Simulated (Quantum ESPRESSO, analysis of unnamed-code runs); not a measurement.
## Vibrations at B_Al in AlN (P6_3mc) from displaced atoms (Quantum ESPRESSO)

Aim: the highest vibrational modes at B_Al in AlN (P6_3mc), charge 0, from forces under small displacements. Model: a cell of 72 host atoms with 1 Al taken out and 1 B put in.

Method: Quantum ESPRESSO plane-wave DFT, PBE, PseudoDojo 0.4.1 SR PBE standard potentials; relaxation and finite-displacement force constants of a defect supercell, in Quantum ESPRESSO 7.5.

## Step 1: Starting point

The cell holds 72 atoms: 35 Al, 36 N and 1 B. Its edges and angles: a = 9.385 Å, b = 9.385 Å, c = 10.031 Å, α = 90.0°, β = 90.0°, γ = 120.0°. It derives from AlN. Nearest the centre at fractional (0.444, 0.556, 0.500): B34 at 0.17 Å, N35 at 1.86 Å, N40 at 1.93 Å, N43 at 2.01 Å, N11 at 2.04 Å, Al13 at 3.08 Å, Al41 at 3.09 Å, Al45 at 3.09 Å.

The host's cell was relaxed beforehand at this level; the supercell's shortest repeat is 9.4 Å, and it is sampled at the zone centre.

## Step 2: Relaxation

Harmonic modes want a structure without forces; the start is slightly displaced and has no symmetry.

pw.in

```
&CONTROL
  calculation = 'relax'
  prefix = 'pwscf'
  outdir = './tmp'
  pseudo_dir = './pseudo'
  tprnfor = .true.
  disk_io = 'low'
  nstep = 90
  forc_conv_thr = 0.00047
  etot_conv_thr = 0.0001
/
&SYSTEM
  ibrav = 0
  nat = 72
  ntyp = 3
  ecutwfc = 84
  nbnd = 152
  occupations = 'smearing'
  smearing = 'fd'
  degauss = 0.00073499
  nosym = .true.
/
&ELECTRONS
  conv_thr = 7d-08
  electron_maxstep = 100
  mixing_beta = 0.5
/
&IONS
  ion_dynamics = 'bfgs'
/
ATOMIC_SPECIES
Al    26.9815 Al.upf
N     14.0070 N.upf
B     10.8100 B.upf
CELL_PARAMETERS angstrom
   9.3846425199    0.0000000000    0.0000000000
  -4.6923214100    8.1273389100    0.0000000000
   0.0000000000    0.0000000000   10.0306231666
ATOMIC_POSITIONS crystal
Al     0.2224998753    0.1116624815    0.2492205840
Al     0.1092680518    0.2213830727    0.4981476067
N      0.2235551200    0.1135846415    0.4396334089
N      0.1105714020    0.2231262869    0.1909031608
[... 3 atom lines left out ...]
N      0.1095657367    0.2198829955    0.6907751189
Al     0.2223002654    0.4440994394    0.2458669212
Al     0.1102053297    0.5554660422    0.4997999799
N      0.2077893340    0.4400356822    0.4330529770
[... 1 atom line left out ...]
Al     0.2229863670    0.4460766932    0.7487578073
[... 2 atom lines left out ...]
N      0.1094312700    0.5571416527    0.6905479491
[... 2 atom lines left out ...]
N      0.2225506796    0.7790381713    0.4402699933
[... 1 atom line left out ...]
Al     0.2221193657    0.7769226858    0.7498208551
[... 4 atom lines left out ...]
Al     0.4452444000    0.2216183109    0.4990793594
[... 1 atom line left out ...]
N      0.4442844271    0.2228729697    0.1901888620
[... 3 atom lines left out ...]
N      0.4461211331    0.2222122578    0.6912418666
Al     0.5538121699    0.4450842839    0.2471059602
B      0.4267736683    0.5527458097    0.4929016842
N      0.5672240645    0.4651593106    0.4341505850
N      0.4436367084    0.5559346548    0.1911067269
Al     0.5550835621    0.4440643737    0.7506810129
[... 2 atom lines left out ...]
N      0.4420730145    0.5645258979    0.6918106456
Al     0.5551528926    0.7766869614    0.2494531638
Al     0.4402072579    0.8868007389    0.5001731334
N      0.5424508164    0.7855903756    0.4273137219
N      0.4448737467    0.8873284216    0.1915343839
Al     0.5543466547    0.7749413594    0.7514985381
[... 2 atom lines left out ...]
N      0.4435294696    0.8887944118    0.6891831529
[... 9 atom lines left out ...]
Al     0.7780070140    0.5545602173    0.4994168350
[... 1 atom line left out ...]
N      0.7772364087    0.5560938885    0.1903189337
[... 3 atom lines left out ...]
N      0.7756016926    0.5530049640    0.6917894112
Al     0.8903037693    0.7775180821    0.2504408796
Al     0.7797938273    0.8904229428    0.5010083911
N      0.8895586850    0.7805738450    0.4385052838
N      0.7796109231    0.8898005022    0.1916758926
[... 3 atom lines left out ...]
N      0.7746445607    0.8893674581    0.6904358402
K_POINTS gamma
```

Launch:

```sh
> OMP_NUM_THREADS=1 mpirun -n 4 pw.x -in pw.in > pw.out
```

What it wrote:

```text
[shortened: banners, details of potentials and solvers, and blank lines are left out]
     gamma-point specific algorithms are used
     one sub-group per band group will be used
     scalapack distributed-memory algorithm (size of sub-group:  2*  2 procs)
     bravais-lattice index     =            0
     lattice parameter (alat)  =      17.7344  a.u.
     unit-cell volume          =    5162.8632 (a.u.)^3
     number of atoms/cell      =           72
     number of atomic types    =            3
     number of electrons       =       288.00
     number of Kohn-Sham states=          152
     kinetic-energy cutoff     =      84.0000  Ry
     charge density cutoff     =     336.0000  Ry
     scf convergence threshold =      7.0E-08
     mixing beta               =       0.5000
     number of iterations used =            8  plain     mixing
     energy convergence thresh.=      1.0E-04
     force convergence thresh. =      4.7E-04
     Exchange-correlation= PBE
                           (   1   4   3   4   0   0   0)
     nstep                     =           90
     crystal axes: (cart. coord. in units of alat)
               a(1) = (   1.000000   0.000000   0.000000 )
               a(2) = (  -0.500000   0.866025   0.000000 )
               a(3) = (   0.000000   0.000000   1.068834 )
     PseudoPot. # 1 for Al read from file:
     Al.upf
     Pseudo is Norm-conserving + core correction, Zval =  3.0
     PseudoPot. # 2 for N  read from file:
     N.upf
     Pseudo is Norm-conserving + core correction, Zval =  5.0
     PseudoPot. # 3 for B  read from file:
     B.upf
     Pseudo is Norm-conserving + core correction, Zval =  3.0
     atomic species   valence    mass     pseudopotential
     Al                3.00    26.98150     Al( 1.00)
     N                 5.00    14.00700     N ( 1.00)
     B                 3.00    10.81000     B ( 1.00)
     No symmetry found
     site n.     atom                  positions (alat units)
         1        Al     tau(   1) = (   0.1666686   0.0967025   0.2663754  )
         2        Al     tau(   2) = (  -0.0014235   0.1917234   0.5324370  )
         3        N      tau(   3) = (   0.1667628   0.0983672   0.4698950  )
         4        N      tau(   4) = (  -0.0009917   0.1932330   0.2040438  )
[...]
number of k points=     1  Fermi-Dirac smearing, width (Ry)=  0.0007
                       cart. coord. in units 2pi/alat
        k(    1) = (   0.0000000   0.0000000   0.0000000), wk =   2.0000000
     Dense  grid:   268601 G-vectors     FFT dimensions: ( 108, 108, 120)
     starting charge     287.9139, renormalised to     288.0000
     Self-consistent Calculation
     iteration #  1     ecut=    84.00 Ry     beta= 0.50
     total energy              =    -915.14402604 Ry
     estimated scf accuracy    <      21.92412328 Ry
     iteration #  2     ecut=    84.00 Ry     beta= 0.50
     total energy              =    -921.52340432 Ry
     estimated scf accuracy    <       2.32082894 Ry
     iteration #  3     ecut=    84.00 Ry     beta= 0.50
     total energy              =    -921.63331175 Ry
     estimated scf accuracy    <       0.34414464 Ry
[...]
c_bands:  1 eigenvalues not converged
[...]
[... 94 further cycles ...]
[...]
estimated scf accuracy    <       0.00000016 Ry
     iteration #  4     ecut=    84.00 Ry     beta= 0.50
     total energy              =    -922.02853063 Ry
     estimated scf accuracy    <       0.00000002 Ry
     iteration #  5     ecut=    84.00 Ry     beta= 0.50
     total energy              =    -922.02853064 Ry
     estimated scf accuracy    <          2.8E-09 Ry
     iteration #  6     ecut=    84.00 Ry     beta= 0.50
     End of self-consistent calculation
          k = 0.0000 0.0000 0.0000 ( 33574 PWs)   bands (ev):
    -8.1777  -7.4213  -7.2584  -7.0805  -6.9200  -6.9198  -6.9195  -6.8687
    -6.8683  -6.4766  -6.2875  -6.2872  -6.2870  -6.2849  -6.2846  -6.2773
    -6.2716  -6.2716  -6.2569  -6.1947  -6.1936  -6.0358  -5.7114  -5.6921
    -5.6711  -5.6705  -5.6651  -5.6390  -5.6223  -5.6213  -5.5360  -5.5286
[...]
the Fermi energy is     7.5247 ev
!    total energy              =    -922.02853064 Ry
     estimated scf accuracy    <          2.8E-10 Ry
     smearing contrib. (-TS)   =       0.00000000 Ry
     internal energy E=F+TS    =    -922.02853064 Ry
     The total energy is F=E-TS. E is the sum of the following terms:
     one-electron contribution =     -48.61485256 Ry
     hartree contribution      =     208.28336657 Ry
     xc contribution           =    -304.94330232 Ry
     ewald contribution        =    -776.75374233 Ry
     convergence has been achieved in   6 iterations
     Forces acting on atoms (cartesian axes, Ry/au):
     atom    1 type  1   force =    -0.00015574    0.00014825    0.00011934
     atom    2 type  1   force =     0.00004704    0.00012135    0.00001577
     atom    3 type  2   force =     0.00003215   -0.00006036    0.00006456
     atom    4 type  2   force =     0.00006340    0.00013275    0.00003443
[...]
Total force =     0.002651     Total SCF correction =     0.000033
     Energy error            =      1.4E-05 Ry
     Gradient error          =      5.4E-04 Ry/Bohr
     number of scf cycles    =  15
     number of bfgs steps    =  14
     energy             old  =    -922.0285162456 Ry
     energy             new  =    -922.0285306386 Ry
     CASE: energy            _new < energy            _old
     new trust radius        =       0.0021901372 bohr
     new conv_thr            =       0.0000000007 Ry
ATOMIC_POSITIONS (crystal)
Al               0.2215978722        0.1117956560        0.2488530377
Al               0.1153451537        0.2259299192        0.4991944345
N                0.2209433272        0.1108320387        0.4396829578
N                0.1114099750        0.2249420401        0.1918127156
[...]
Self-consistent Calculation
     iteration #  1     ecut=    84.00 Ry     beta= 0.50
     total energy              =    -922.02854110 Ry
     estimated scf accuracy    <       0.00000788 Ry
     iteration #  2     ecut=    84.00 Ry     beta= 0.50
     total energy              =    -922.02854200 Ry
     estimated scf accuracy    <       0.00000082 Ry
     iteration #  3     ecut=    84.00 Ry     beta= 0.50
     total energy              =    -922.02854215 Ry
     estimated scf accuracy    <       0.00000014 Ry
     iteration #  4     ecut=    84.00 Ry     beta= 0.50
     total energy              =    -922.02854217 Ry
     estimated scf accuracy    <       0.00000002 Ry
     iteration #  5     ecut=    84.00 Ry     beta= 0.50
     total energy              =    -922.02854217 Ry
     estimated scf accuracy    <          2.7E-09 Ry
     iteration #  6     ecut=    84.00 Ry     beta= 0.50
     End of self-consistent calculation
          k = 0.0000 0.0000 0.0000 ( 33574 PWs)   bands (ev):
    -8.1777  -7.4219  -7.2585  -7.0803  -6.9197  -6.9195  -6.9194  -6.8688
    -6.8681  -6.4775  -6.2876  -6.2871  -6.2866  -6.2847  -6.2845  -6.2771
    -6.2712  -6.2710  -6.2574  -6.1949  -6.1938  -6.0357  -5.7113  -5.6916
    -5.6713  -5.6708  -5.6653  -5.6388  -5.6223  -5.6214  -5.5364  -5.5283
[...]
the Fermi energy is     7.5244 ev
!    total energy              =    -922.02854217 Ry
     estimated scf accuracy    <          2.5E-10 Ry
     smearing contrib. (-TS)   =       0.00000000 Ry
     internal energy E=F+TS    =    -922.02854217 Ry
     The total energy is F=E-TS. E is the sum of the following terms:
     one-electron contribution =     -48.61766026 Ry
     hartree contribution      =     208.28490817 Ry
     xc contribution           =    -304.94326814 Ry
     ewald contribution        =    -776.75252193 Ry
     convergence has been achieved in   6 iterations
     Forces acting on atoms (cartesian axes, Ry/au):
     atom    1 type  1   force =    -0.00011471    0.00013428    0.00018372
     atom    2 type  1   force =    -0.00005760   -0.00011195    0.00011211
     atom    3 type  2   force =     0.00003838   -0.00006821    0.00015724
     atom    4 type  2   force =     0.00003302    0.00002615   -0.00004459
[...]
Total force =     0.002304     Total SCF correction =     0.000040
     Energy error            =      1.2E-05 Ry
     Gradient error          =      4.3E-04 Ry/Bohr
     bfgs converged in  16 scf cycles and  15 bfgs steps
     (criteria: energy <  1.0E-04 Ry, force <  4.7E-04 Ry/Bohr)
     End of BFGS Geometry Optimization
     Final energy             =    -922.0285421717 Ry
Begin final coordinates
ATOMIC_POSITIONS (crystal)
Al               0.2215978722        0.1117956560        0.2488530377
Al               0.1153451537        0.2259299192        0.4991944345
N                0.2209433272        0.1108320387        0.4396829578
N                0.1114099750        0.2249420401        0.1918127156
[...]
End final coordinates
   JOB DONE.
```

Elapsed: 8.4 min, on 4 MPI ranks of Arm Neoverse V2, shared host; peak memory 1.4 GiB.

Relaxation path:

```
step  energy less that of the first step (eV)
   0                                   0.0000
   1                                  -1.4756
   2                                  -2.4418
   3                                  -2.9185
   4                                  -3.0167
   5                                  -3.0829
   6                                  -3.1381
   7                                  -3.1557
   8                                  -3.1624
   9                                  -3.1691
  10                                  -3.1716
  11                                  -3.1723
  12                                  -3.1731
  13                                  -3.1734
  14                                  -3.1736
  15                                  -3.1738
```

The atoms that moved most (Å):

| atom | dx | dy | dz | length |
| --- | --- | --- | --- | --- |
| N43 | 0.148 | -0.262 | 0.206 | 0.365 |
| N11 | 0.278 | 0.140 | 0.149 | 0.345 |
| N40 | 0.054 | -0.070 | -0.238 | 0.254 |
| N35 | -0.198 | -0.064 | 0.137 | 0.249 |
| B34 | 0.141 | 0.026 | 0.101 | 0.175 |
| Al45 | -0.012 | 0.007 | -0.094 | 0.095 |
| Al37 | -0.024 | 0.015 | -0.085 | 0.090 |
| Al9 | 0.028 | 0.029 | 0.073 | 0.083 |

First to last step the energy falls by 3.174 eV; the largest move, 0.36 Å, is that of N43.

## Step 3: Displaced atoms

Forces at +u and −u give one row of force constants by a central difference; the threshold is tighter, since small differences of forces are read.

5 atoms, the light atom and those nearest to it (N11, B34, N35, N40 and N43) are moved by ±0.015 Å along x, y and z, one at a time: 30 runs. The first:

pw.in

```
&CONTROL
  calculation = 'scf'
  prefix = 'pwscf'
  outdir = './tmp'
  pseudo_dir = './pseudo'
  tprnfor = .true.
  disk_io = 'low'
/
&SYSTEM
  ibrav = 0
  nat = 72
  ntyp = 3
  ecutwfc = 84
  nbnd = 152
  occupations = 'smearing'
  smearing = 'fd'
  degauss = 0.00073499
  nosym = .true.
/
&ELECTRONS
  conv_thr = 1d-09
  electron_maxstep = 100
  mixing_beta = 0.5
  startingpot = 'file'
  startingwfc = 'file'
/
ATOMIC_SPECIES
Al    26.9815 Al.upf
N     14.0070 N.upf
B     10.8100 B.upf
CELL_PARAMETERS angstrom
   9.3846425199    0.0000000000    0.0000000000
  -4.6923214100    8.1273389100    0.0000000000
   0.0000000000    0.0000000000   10.0306231666
ATOMIC_POSITIONS crystal
Al     0.2215978722    0.1117956560    0.2488530377
Al     0.1153451537    0.2259299192    0.4991944345
[... 8 atom lines left out ...]
N      0.2476494727    0.4572817739    0.4478961804
[... 22 atom lines left out ...]
B      0.4434076401    0.5559223968    0.5029458328
N      0.5422373339    0.4573172895    0.4478392303
[... 1 atom line left out ...]
Al     0.5534849876    0.4459580095    0.7421578460
[... 2 atom lines left out ...]
N      0.4434622628    0.5558981546    0.6680803941
[... 2 atom lines left out ...]
N      0.5421296939    0.7533951510    0.4478815986
[... 28 atom lines left out ...]
N      0.7774605894    0.8892473045    0.6898393526
K_POINTS gamma
```

What it wrote:

```text
[shortened: banners, details of potentials and solvers, and blank lines are left out]
[banner, memory and clock lines left out]
     gamma-point specific algorithms are used
     one sub-group per band group will be used
     bravais-lattice index     =            0
     lattice parameter (alat)  =      17.7344  a.u.
     unit-cell volume          =    5162.8632 (a.u.)^3
     number of atoms/cell      =           72
     number of atomic types    =            3
     number of electrons       =       288.00
     number of Kohn-Sham states=          152
     kinetic-energy cutoff     =      84.0000  Ry
     charge density cutoff     =     336.0000  Ry
     scf convergence threshold =      1.0E-09
     mixing beta               =       0.5000
     number of iterations used =            8  plain     mixing
     Exchange-correlation= PBE
                           (   1   4   3   4   0   0   0)
     crystal axes: (cart. coord. in units of alat)
[...]
The initial density is read from file :
     ./tmp/pwscf.save/charge-density
     Self-consistent Calculation
     iteration #  1     ecut=    84.00 Ry     beta= 0.50
     total energy              =    -922.02511707 Ry
     estimated scf accuracy    <       0.01529141 Ry
     iteration #  2     ecut=    84.00 Ry     beta= 0.50
[...]
total energy              =    -922.02841386 Ry
     estimated scf accuracy    <          5.8E-09 Ry
     iteration # 10     ecut=    84.00 Ry     beta= 0.50
[...]
k = 0.0000 0.0000 0.0000 ( 33574 PWs)   bands (ev):
    -8.1780  -7.4234  -7.2586  -7.0810  -6.9217  -6.9203  -6.9188  -6.8683
[...]
the Fermi energy is     7.5247 ev
!    total energy              =    -922.02841386 Ry
     estimated scf accuracy    <          3.2E-10 Ry
[...]
convergence has been achieved in  10 iterations
     Forces acting on atoms (cartesian axes, Ry/au):
     atom    1 type  1   force =    -0.00001664    0.00022861    0.00038163
[...]
Total force =     0.010771     Total SCF correction =     0.000021
```

Wall time 39 s (4 MPI ranks); peak memory 1.4 GiB; 2.6 min of CPU time.

Force on B34 when it is itself moved (eV/Å):

```csv
move,Fx,Fy,Fz
−x,0.2208,0.0086,-0.0047
+x,-0.2094,0.0082,-0.0050
−y,0.0059,0.2174,-0.0048
+y,0.0055,-0.2123,-0.0050
−z,0.0058,0.0056,0.2331
+z,0.0055,0.0053,-0.2577
```

The 30 runs took 20 min together.

## Step 4: The modes

The force constants among the moved atoms are symmetrised, corrected on the diagonal by the sum over all atoms, weighted by the masses and diagonalised.

Frequencies (cm⁻¹): 437, 445, 445, 517, 518, 537, 538, 538, 572, 620, 620, 667, 732, 732, 736.

The highest, neighbours within 1.3 cm⁻¹ together:

| mode (cm⁻¹) | modes | mostly on | share |
| --- | --- | --- | --- |
| 736 | 1 | B34 | 0.56 |
| 732 | 2 | B34 and 4 N | 1.00 |
| 667 | 1 | 4 N atoms | 1.00 |
| 620 | 2 | 4 N atoms | 1.00 |
| 572 | 1 | 4 N atoms | 0.84 |
| 538 | 3 | 4 N atoms | 0.99 |
| 518 | 2 | 3 N atoms | 0.73 |

With one mass changed (modes that lie mostly on that atom and can be followed):

```
atom  new mass (u)  mode (cm⁻¹)  with the new mass (cm⁻¹)  old over new
 B34        10.013          736                       753         0.978
 B34        10.013          732                       745         0.983
 B34        10.013          732                       745         0.983
```

## Step 5: Outcome

```
atoms displaced      : 5
highest modes        : 736, 732 (2 modes), 667, 620 (2 modes) cm⁻¹
highest mode lies on : B34, share 0.56
```

What this shows: The highest mode lies at 736 cm⁻¹, with a share of 0.56 on B34. In the relaxed cell the nearest neighbours of B34 are N40 at 1.66 Å, N11 at 1.70 Å and N35 at 1.70 Å. A mass of 10.01 u on B34 moves the 736 cm⁻¹ mode to 753 cm⁻¹, a ratio of 0.978 against 0.962 for the atom alone on a fixed wall. The host's spectrum isn't part of this session; modes inside it are discrete here only because the other atoms are held. The runs told in this session's steps took 29 min of wall time together, on 4 MPI ranks. Limits: harmonic modes at zero temperature, one cell at the zone centre, and PBE's own bond lengths, which move frequencies by a few per cent; hydrogen in a bridge or a short hydrogen bond is strongly anharmonic, and modes on the outer displaced atoms depend on the cut.

[Logs are printed without paths, hosts, clocks, repeated set-up lines and the standing remarks that a program may print on its own settings, such as how far it seeks lower states.]

[Hosts, paths, dates, database ids (printed as entryN), source tags and the programs' standing remarks are cut or masked in the printed files.]
